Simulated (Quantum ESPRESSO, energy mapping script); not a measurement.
## Spin model of NaNiO2 from collinear orders (strain in the xy plane -2 %)

Aim: the exchange couplings of NaNiO2 from the energies of a few collinear orders, and the ordering temperature that they give.

Main program and level: Quantum ESPRESSO 7.5; PBE with U = 6 eV on Ni d, ortho-atomic projectors; plane waves, U on orthogonalised atomic orbitals unless named otherwise, collinear spin, no spin–orbit coupling.

## (1) Set-up

It takes space group C2/m (No. 12, monoclinic). Conventional cell: a = 5.223 Å, b = 2.803 Å, c = 5.576 Å, α = 90.00°, β = 110.12°, γ = 90.00°. Nearest to Na lie 6 O at 2.27 to 2.32 Å. Nearest to Ni lie 6 O at 1.92 to 2.13 Å. Nearest to O lie 3 Ni at 1.92 to 2.13 Å and 3 Na at 2.27 to 2.32 Å. Farther neighbours and most contacts between anions are not listed.

This cell differs from the given one by: strain in the xy plane -2 %. Atoms follow the cell and are not relaxed.

A Hubbard U penalises fractional filling of the shell. It raises the cost of virtual hops to the neighbours, so couplings that rest on such hops usually weaken. These runs use Quantum ESPRESSO.

## (2) Order 1: parallel, cell A of 8 atoms

Each cell gets its own parallel run on the same mesh, so that most of the mesh error cancels in the differences.

The potential files are GBRV's for PBE; pw.x takes the functional from them. The tables below number the atoms in the order of the source structure, while pw.in lists the atoms with a U first.

Contents of pw.in:

```
&control
  calculation = 'scf'
  prefix = 'pw'
  outdir = './tmp/'
  pseudo_dir = './pseudo/'
  verbosity = 'low'
/
&system
  ibrav = 0
  nat = 8
  ntyp = 3
  ecutwfc = 45
  ecutrho = 360
  nbnd = 55
  occupations = 'smearing'
  smearing = 'fd'
  degauss = 0.00367493
  nspin = 2
  starting_magnetization(1) = 0.1111
/
&electrons
  conv_thr = 2.0e-08
  electron_maxstep = 120
  mixing_beta = 0.3
  mixing_mode = 'plain'
/
ATOMIC_SPECIES
  Ni 58.6934 Ni.upf
  Na 22.9898 Na.upf
  O 15.9990 O.upf
CELL_PARAMETERS angstrom
  2.61170000 -1.40140000 0.00000000
  -2.61170000 -4.20420000 0.00000000
  -0.69319392 1.40140000 -5.23599754
ATOMIC_POSITIONS crystal
  Ni 0.00000000 0.00000000 0.00000000
  Ni 0.50000000 0.50000000 0.00000000
  Na 0.25000000 0.75000000 0.50000000
  Na 0.75000000 0.25000000 0.50000000
  O 0.62200000 0.86100000 0.20500000
  O 0.12200000 0.36100000 0.20500000
  O 0.87800000 0.63900000 0.79500000
  O 0.37800000 0.13900000 0.79500000
K_POINTS automatic
  7 4 4 0 0 0
HUBBARD {ortho-atomic}
U Ni-3d 6
```

The run is started by

```
> OMP_NUM_THREADS=1 mpirun -n 8 pw.x -nk 8 -in pw.in > pw.out
```

Output:

```text
Program PWSCF v.7.5 starts
[...]
unit-cell volume          =     517.2987 (a.u.)^3
     number of atoms/cell      =            8
[...]
number of electrons       =        78.00
     number of Kohn-Sham states=           55
     kinetic-energy cutoff     =      45.0000  Ry
     charge density cutoff     =     360.0000  Ry
     scf convergence threshold =      2.0E-08
[...]
Exchange-correlation= SLA  PW   PBE  PBE
[...]
Hubbard projectors: ortho-atomic
     Hubbard parameters of DFT+U (Dudarev formulation) in eV:
[...]
atomic species   magnetization
[...]
2 Sym. Ops., with inversion, found
[...]
number of k points=    58  Fermi-Dirac smearing, width (Ry)=  0.0037
[...]
Number of occupied Hubbard levels =   16.0000
     Atomic wfc used for Hubbard projectors are orthogonalized
[...]
iteration #  1     ecut=    45.00 Ry     beta= 0.30
[...]
Number of occupied Hubbard levels =   12.3544
     total energy              =   -1000.96605526 Ry
     estimated scf accuracy    <      20.46224038 Ry
     total magnetization       =     6.42 Bohr mag/cell
     absolute magnetization    =     6.58 Bohr mag/cell
     iteration #  2     ecut=    45.00 Ry     beta= 0.30
[...]
total energy              =   -1004.44840051 Ry
     estimated scf accuracy    <      12.03873759 Ry
     total magnetization       =     1.91 Bohr mag/cell
     absolute magnetization    =     1.93 Bohr mag/cell
     iteration #  3     ecut=    45.00 Ry     beta= 0.30
[...]
total energy              =   -1005.76231289 Ry
     estimated scf accuracy    <       1.32501965 Ry
     total magnetization       =     5.77 Bohr mag/cell
     absolute magnetization    =     5.79 Bohr mag/cell
     iteration #  4     ecut=    45.00 Ry     beta= 0.30
[...]
total energy              =   -1005.99402308 Ry
     estimated scf accuracy    <       0.69527380 Ry
     total magnetization       =     2.62 Bohr mag/cell
     absolute magnetization    =     3.16 Bohr mag/cell
     iteration #  5     ecut=    45.00 Ry     beta= 0.30
[...]
total energy              =   -1006.10289889 Ry
     estimated scf accuracy    <       0.22753857 Ry
     total magnetization       =     2.53 Bohr mag/cell
     absolute magnetization    =     3.32 Bohr mag/cell
     iteration #  6     ecut=    45.00 Ry     beta= 0.30
[...]
total energy              =   -1006.15822167 Ry
     estimated scf accuracy    <       0.05609241 Ry
     total magnetization       =     2.00 Bohr mag/cell
     absolute magnetization    =     3.29 Bohr mag/cell
     iteration #  7     ecut=    45.00 Ry     beta= 0.30
[...]
total energy              =   -1006.16112930 Ry
     estimated scf accuracy    <       0.01387132 Ry
     total magnetization       =     2.00 Bohr mag/cell
     absolute magnetization    =     3.24 Bohr mag/cell
     iteration #  8     ecut=    45.00 Ry     beta= 0.30
[...]
total energy              =   -1006.16254705 Ry
     estimated scf accuracy    <       0.00654884 Ry
     total magnetization       =     2.00 Bohr mag/cell
     absolute magnetization    =     3.22 Bohr mag/cell
     iteration #  9     ecut=    45.00 Ry     beta= 0.30
[...]
total energy              =   -1006.16419362 Ry
     estimated scf accuracy    <       0.00209375 Ry
     total magnetization       =     2.00 Bohr mag/cell
     absolute magnetization    =     3.17 Bohr mag/cell
     iteration # 10     ecut=    45.00 Ry     beta= 0.30
[...]
total energy              =   -1006.16502207 Ry
     estimated scf accuracy    <       0.00070008 Ry
     total magnetization       =     2.00 Bohr mag/cell
     absolute magnetization    =     3.11 Bohr mag/cell
[...]
total energy              =   -1006.16634626 Ry
[...]
iteration # 17     ecut=    45.00 Ry     beta= 0.30
[...]
total energy              =   -1006.16635050 Ry
     estimated scf accuracy    <       0.00000082 Ry
     total magnetization       =     2.00 Bohr mag/cell
     absolute magnetization    =     2.76 Bohr mag/cell
     iteration # 18     ecut=    45.00 Ry     beta= 0.30
[...]
total energy              =   -1006.16635129 Ry
     estimated scf accuracy    <       0.00000040 Ry
     total magnetization       =     2.00 Bohr mag/cell
     absolute magnetization    =     2.76 Bohr mag/cell
     iteration # 19     ecut=    45.00 Ry     beta= 0.30
[...]
total energy              =   -1006.16635136 Ry
     estimated scf accuracy    <       0.00000023 Ry
     total magnetization       =     2.00 Bohr mag/cell
     absolute magnetization    =     2.76 Bohr mag/cell
     iteration # 20     ecut=    45.00 Ry     beta= 0.30
[...]
total energy              =   -1006.16635167 Ry
     estimated scf accuracy    <       0.00000008 Ry
     total magnetization       =     2.00 Bohr mag/cell
     absolute magnetization    =     2.75 Bohr mag/cell
     iteration # 21     ecut=    45.00 Ry     beta= 0.30
[...]
Magnetic moment per site  (integrated on atomic sphere of radius R)
     atom   1 (R=0.268)  charge= 15.2123  magn=  1.0732
     atom   2 (R=0.268)  charge= 15.2124  magn=  1.0732
     atom   3 (R=0.315)  charge=  7.9685  magn=  0.0011
     atom   4 (R=0.315)  charge=  7.9685  magn=  0.0011
     atom   5 (R=0.268)  charge=  5.2915  magn= -0.0513
     atom   6 (R=0.268)  charge=  5.2914  magn= -0.0513
     atom   7 (R=0.268)  charge=  5.2914  magn= -0.0513
     atom   8 (R=0.268)  charge=  5.2915  magn= -0.0513
     End of self-consistent calculation
     =================== HUBBARD OCCUPATIONS ===================
     ------------------------ ATOM    1 ------------------------
     Tr[ns(  1)] (up, down, total) =   4.63379  3.53081  8.16461
     Atomic magnetic moment for atom   1 =   1.10298
     SPIN  1
     eigenvalues:
       0.656  0.991  0.995  0.995  0.997
     eigenvectors (columns):
      -0.000  0.278  0.240 -0.486 -0.793
       0.001  0.816  0.132 -0.273  0.493
       0.837 -0.004  0.493  0.236  0.003
       0.001  0.507 -0.335  0.708 -0.358
      -0.547 -0.003  0.754  0.363  0.005
     occupation matrix ns (before diag.):
       0.996 -0.001  0.000 -0.000 -0.000
      -0.001  0.993 -0.000 -0.002  0.000
       0.000 -0.000  0.757 -0.000  0.156
      -0.000 -0.002 -0.000  0.994  0.000
[...]
SPIN  2
     eigenvalues:
[...]
eigenvectors (columns):
[...]
occupation matrix ns (before diag.):
[...]
------------------------ ATOM    2 ------------------------
     Tr[ns(  2)] (up, down, total) =   4.63379  3.53083  8.16462
     Atomic magnetic moment for atom   2 =   1.10296
     SPIN  1
     eigenvalues:
[...]
eigenvectors (columns):
[...]
occupation matrix ns (before diag.):
[...]
SPIN  2
     eigenvalues:
[...]
eigenvectors (columns):
[...]
occupation matrix ns (before diag.):
       0.992  0.032 -0.000  0.026  0.000
       0.032  0.514  0.000 -0.381 -0.000
      -0.000  0.000  0.558  0.000  0.308
       0.026 -0.381  0.000  0.692 -0.000
       0.000 -0.000  0.308 -0.000  0.776
     Number of occupied Hubbard levels =   16.3292
     Number of k-points >= 100: set verbosity='high' to print the bands.
     the Fermi energy is     9.5264 ev
!    total energy              =   -1006.16635179 Ry
     estimated scf accuracy    <       0.00000001 Ry
     smearing contrib. (-TS)   =      -0.00014659 Ry
     internal energy E=F+TS    =   -1006.16620520 Ry
     The total energy is F=E-TS. E is the sum of the following terms:
     one-electron contribution =    -681.74183368 Ry
     hartree contribution      =     380.20903308 Ry
     xc contribution           =    -129.26278362 Ry
     ewald contribution        =    -575.66003159 Ry
     Hubbard energy            =       0.28941061 Ry
     total magnetization       =     2.00 Bohr mag/cell
     absolute magnetization    =     2.75 Bohr mag/cell
     convergence has been achieved in  21 iterations
=------------------------------------------------------------------------------=
   JOB DONE.
=------------------------------------------------------------------------------=
```

The job ended after 4.3 min (8 MPI ranks of Arm Neoverse N1, shared host; peak memory 1.2 GiB).

Spin moment in the sphere by atom:

```
atom  spin moment in the sphere (μB)
 Na1                            0.00
 Na2                            0.00
 Ni3                            1.07
 Ni4                            1.07
  O5                           -0.05
  O6                           -0.05
  O7                           -0.05
  O8                           -0.05
```

The run ends ferromagnetic.

## (3) Run 2 (compensated +−; cell A, 8 atoms)

This order reverses 2 of the 2 neighbours at 2.80 Å, 2 of the 4 neighbours at 2.96 Å and 2 of the 4 neighbours at 5.46 Å, counted for an average magnetic atom.

Edit pw.in of step 2 so:

```diff
@@ -10,6 +10,6 @@
   nat = 8
-  ntyp = 3
+  ntyp = 4
   ecutwfc = 45
   ecutrho = 360
-  nbnd = 55
+  nbnd = 52
   occupations = 'smearing'
@@ -19,2 +19,3 @@
   starting_magnetization(1) = 0.1111
+  starting_magnetization(2) = -0.1111
 /
@@ -27,3 +28,4 @@
 ATOMIC_SPECIES
-  Ni 58.6934 Ni.upf
+  Ni1 58.6934 Ni.upf
+  Ni2 58.6934 Ni.upf
   Na 22.9898 Na.upf
@@ -35,4 +37,4 @@
 ATOMIC_POSITIONS crystal
-  Ni 0.00000000 0.00000000 0.00000000
-  Ni 0.50000000 0.50000000 0.00000000
+  Ni1 0.00000000 0.00000000 0.00000000
+  Ni2 0.50000000 0.50000000 0.00000000
   Na 0.25000000 0.75000000 0.50000000
@@ -46,2 +48,3 @@
 HUBBARD {ortho-atomic}
-U Ni-3d 6
+U Ni1-3d 6
+U Ni2-3d 6
```

Output:

```text
[banner, memory and clock lines left out]
Program PWSCF v.7.5 starts
[...]
unit-cell volume          =     517.2987 (a.u.)^3
     number of atoms/cell      =            8
[...]
number of electrons       =        78.00
     number of Kohn-Sham states=           52
     kinetic-energy cutoff     =      45.0000  Ry
     charge density cutoff     =     360.0000  Ry
     scf convergence threshold =      2.0E-08
[...]
Exchange-correlation= SLA  PW   PBE  PBE
[...]
Hubbard projectors: ortho-atomic
     Hubbard parameters of DFT+U (Dudarev formulation) in eV:
[...]
atomic species   magnetization
[...]
2 Sym. Ops., with inversion, found
[...]
number of k points=    58  Fermi-Dirac smearing, width (Ry)=  0.0037
[...]
Number of occupied Hubbard levels =   16.0000
     Atomic wfc used for Hubbard projectors are orthogonalized
[...]
iteration #  1     ecut=    45.00 Ry     beta= 0.30
[...]
Number of occupied Hubbard levels =   12.4083
     total energy              =   -1001.11313809 Ry
     estimated scf accuracy    <      20.06162159 Ry
     total magnetization       =    -0.00 Bohr mag/cell
     absolute magnetization    =     6.24 Bohr mag/cell
     iteration #  2     ecut=    45.00 Ry     beta= 0.30
[...]
total energy              =   -1004.50372250 Ry
     estimated scf accuracy    <      11.42922385 Ry
     total magnetization       =    -0.00 Bohr mag/cell
     absolute magnetization    =     1.56 Bohr mag/cell
     iteration #  3     ecut=    45.00 Ry     beta= 0.30
[...]
total energy              =   -1005.82408746 Ry
     estimated scf accuracy    <       1.43806435 Ry
     total magnetization       =    -0.00 Bohr mag/cell
     absolute magnetization    =     5.36 Bohr mag/cell
[...]
total energy              =   -1006.16569637 Ry
[...]
iteration # 24     ecut=    45.00 Ry     beta= 0.30
[...]
total energy              =   -1006.16569647 Ry
     estimated scf accuracy    <       0.00000003 Ry
     total magnetization       =     0.00 Bohr mag/cell
     absolute magnetization    =     2.71 Bohr mag/cell
     iteration # 25     ecut=    45.00 Ry     beta= 0.30
[...]
Magnetic moment per site  (integrated on atomic sphere of radius R)
     atom   1 (R=0.268)  charge= 15.2118  magn=  1.0482
     atom   2 (R=0.268)  charge= 15.2118  magn= -1.0481
     atom   3 (R=0.315)  charge=  7.9684  magn= -0.0000
[...]
atom   7 (R=0.268)  charge=  5.2918  magn= -0.0685
     atom   8 (R=0.268)  charge=  5.2918  magn=  0.0685
     End of self-consistent calculation
     =================== HUBBARD OCCUPATIONS ===================
     ------------------------ ATOM    1 ------------------------
     Tr[ns(  1)] (up, down, total) =   4.62117  3.54381  8.16498
     Atomic magnetic moment for atom   1 =   1.07736
     SPIN  1
     eigenvalues:
       0.641  0.993  0.995  0.996  0.996
     eigenvectors (columns):
      -0.010 -0.348  0.039  0.434  0.830
      -0.010 -0.778 -0.000  0.359 -0.515
[...]
occupation matrix ns (before diag.):
[...]
SPIN  2
     eigenvalues:
[...]
eigenvectors (columns):
[...]
occupation matrix ns (before diag.):
[...]
------------------------ ATOM    2 ------------------------
     Tr[ns(  2)] (up, down, total) =   3.54385  4.62111  8.16496
     Atomic magnetic moment for atom   2 =  -1.07726
     SPIN  1
     eigenvalues:
[...]
eigenvectors (columns):
[...]
occupation matrix ns (before diag.):
[...]
SPIN  2
     eigenvalues:
[...]
eigenvectors (columns):
[...]
occupation matrix ns (before diag.):
[...]
-0.000 -0.001  0.000  0.995 -0.000
       0.002  0.002  0.164 -0.000  0.885
     Number of occupied Hubbard levels =   16.3299
     Number of k-points >= 100: set verbosity='high' to print the bands.
     the Fermi energy is     9.5104 ev
!    total energy              =   -1006.16569654 Ry
     estimated scf accuracy    <       0.00000001 Ry
     smearing contrib. (-TS)   =      -0.00005445 Ry
     internal energy E=F+TS    =   -1006.16564209 Ry
     The total energy is F=E-TS. E is the sum of the following terms:
     one-electron contribution =    -681.73010012 Ry
     hartree contribution      =     380.18999773 Ry
     xc contribution           =    -129.25836682 Ry
     ewald contribution        =    -575.66003159 Ry
     Hubbard energy            =       0.29285871 Ry
     total magnetization       =     0.00 Bohr mag/cell
     absolute magnetization    =     2.71 Bohr mag/cell
     convergence has been achieved in  25 iterations
```

Wall time 5.4 min (8 MPI ranks); peak memory 1.2 GiB.

Spin moment in the sphere by atom:

| atom | spin moment in the sphere (μB) |
| --- | --- |
| Na1 | 0.00 |
| Na2 | 0.00 |
| Ni3 | 1.05 |
| Ni4 | -1.05 |
| O5 | 0.07 |
| O6 | -0.07 |
| O7 | -0.07 |
| O8 | 0.07 |

The run ends antiferromagnetic, 4.14 meV a magnetic atom above the parallel order of its cell, a difference that unlike orbital or electronic states can set, not exchange alone.

## (4) Parallel start in cell B (8 atoms)

The parallel order again, as the reference for this cell.

This run holds the same structure in another cell (a 2.964 → 2.803 Å, b 4.949 → 5.223 Å, c 5.464 → 5.576 Å, α 98.7 → 110.1°, β 103.5 → 90.0°, γ 93.6 → 90.0°).

Contents of pw.in:

```
&control
  calculation = 'scf'
  prefix = 'pw'
  outdir = './tmp/'
  pseudo_dir = './pseudo/'
  verbosity = 'low'
/
&system
  ibrav = 0
  nat = 8
  ntyp = 3
  ecutwfc = 45
  ecutrho = 360
  nbnd = 55
  occupations = 'smearing'
  smearing = 'fd'
  degauss = 0.00367493
  nspin = 2
  starting_magnetization(1) = 0.1111
/
&electrons
  conv_thr = 2.0e-08
  electron_maxstep = 120
  mixing_beta = 0.3
  mixing_mode = 'plain'
/
ATOMIC_SPECIES
  Ni 58.6934 Ni.upf
  Na 22.9898 Na.upf
  O 15.9990 O.upf
CELL_PARAMETERS angstrom
  0.00000000 -2.80280000 0.00000000
  5.22340000 0.00000000 0.00000000
  -1.91850608 0.00000000 5.23599754
ATOMIC_POSITIONS crystal
  Ni 0.00000000 0.00000000 0.00000000
  Ni 0.50000000 0.50000000 0.00000000
  Na 0.00000000 0.50000000 0.50000000
  Na 0.50000000 0.00000000 0.50000000
  O 0.00000000 0.27800000 0.79500000
  O 0.50000000 0.77800000 0.79500000
  O 0.00000000 0.72200000 0.20500000
  O 0.50000000 0.22200000 0.20500000
K_POINTS automatic
  7 4 4 0 0 0
HUBBARD {ortho-atomic}
U Ni-3d 6
```

Output:

```text
[banner, memory and clock lines left out]
Program PWSCF v.7.5 starts
[...]
unit-cell volume          =     517.2987 (a.u.)^3
     number of atoms/cell      =            8
[...]
number of electrons       =        78.00
     number of Kohn-Sham states=           55
     kinetic-energy cutoff     =      45.0000  Ry
     charge density cutoff     =     360.0000  Ry
[...]
The total energy is F=E-TS. E is the sum of the following terms:
     one-electron contribution =    -681.74284926 Ry
     hartree contribution      =     380.21038882 Ry
     xc contribution           =    -129.26298505 Ry
     ewald contribution        =    -575.66003159 Ry
     Hubbard energy            =       0.28934424 Ry
     total magnetization       =     2.00 Bohr mag/cell
     absolute magnetization    =     2.76 Bohr mag/cell
     convergence has been achieved in  21 iterations
[key lines of the parts left out:]
!    total energy              =   -1006.16632972 Ry
the Fermi energy is     9.5047 ev
```

It took 2.9 min on 8 MPI ranks; peak memory 1.1 GiB; 20 min of CPU time.

The run ends ferromagnetic. For each magnetic atom its energy differs from the parallel run of the first cell by 0.32 meV, an error that one common reference would have brought in.

## (5) Compensated +− start in cell B (8 atoms)

This order reverses 0 of the 2 neighbours at 2.80 Å, 4 of the 4 neighbours at 2.96 Å and 4 of the 4 neighbours at 5.46 Å, counted for an average magnetic atom.

Edit pw.in of step 4 so:

```diff
@@ -10,6 +10,6 @@
   nat = 8
-  ntyp = 3
+  ntyp = 4
   ecutwfc = 45
   ecutrho = 360
-  nbnd = 55
+  nbnd = 52
   occupations = 'smearing'
@@ -19,2 +19,3 @@
   starting_magnetization(1) = 0.1111
+  starting_magnetization(2) = -0.1111
 /
@@ -27,3 +28,4 @@
 ATOMIC_SPECIES
-  Ni 58.6934 Ni.upf
+  Ni1 58.6934 Ni.upf
+  Ni2 58.6934 Ni.upf
   Na 22.9898 Na.upf
@@ -35,4 +37,4 @@
 ATOMIC_POSITIONS crystal
-  Ni 0.00000000 0.00000000 0.00000000
-  Ni 0.50000000 0.50000000 0.00000000
+  Ni1 0.00000000 0.00000000 0.00000000
+  Ni2 0.50000000 0.50000000 0.00000000
   Na 0.00000000 0.50000000 0.50000000
@@ -46,2 +48,3 @@
 HUBBARD {ortho-atomic}
-U Ni-3d 6
+U Ni1-3d 6
+U Ni2-3d 6
```

Output:

```text
[banner, memory and clock lines left out]
Program PWSCF v.7.5 starts
[...]
unit-cell volume          =     517.2987 (a.u.)^3
     number of atoms/cell      =            8
[...]
number of electrons       =        78.00
     number of Kohn-Sham states=           52
     kinetic-energy cutoff     =      45.0000  Ry
     charge density cutoff     =     360.0000  Ry
[...]
The total energy is F=E-TS. E is the sum of the following terms:
     one-electron contribution =    -681.73298947 Ry
     hartree contribution      =     380.20578072 Ry
     xc contribution           =    -129.26791922 Ry
     ewald contribution        =    -575.66003159 Ry
     Hubbard energy            =       0.28828835 Ry
     total magnetization       =     0.00 Bohr mag/cell
     absolute magnetization    =     3.11 Bohr mag/cell
     convergence has been achieved in  23 iterations
[key lines of the parts left out:]
!    total energy              =   -1006.16691382 Ry
the Fermi energy is     9.4257 ev
```

Wall time 2.2 min (8 MPI ranks); peak memory 1.1 GiB; 16 min of CPU time.

The run ends antiferromagnetic, 4.50 meV a magnetic atom below the parallel order of its cell, a difference that unlike orbital or electronic states can set, not exchange alone.

(Part 1 of 2 ends here.)

[Logs and program files are shortened in this print: banners, set-up blocks, solver, clock and traceback lines can be left out without a mark of their own.]

[Logs are printed without paths, hosts, clocks, repeated set-up lines and the standing remarks that a program may print on its own settings, such as how far it seeks lower states.]

[Hosts, paths, dates, database ids (printed as entryN), source tags and the programs' standing remarks are cut or masked in the printed files.]

[Where a cell is said to come from a database of computed structures, the database is the Materials Project.]
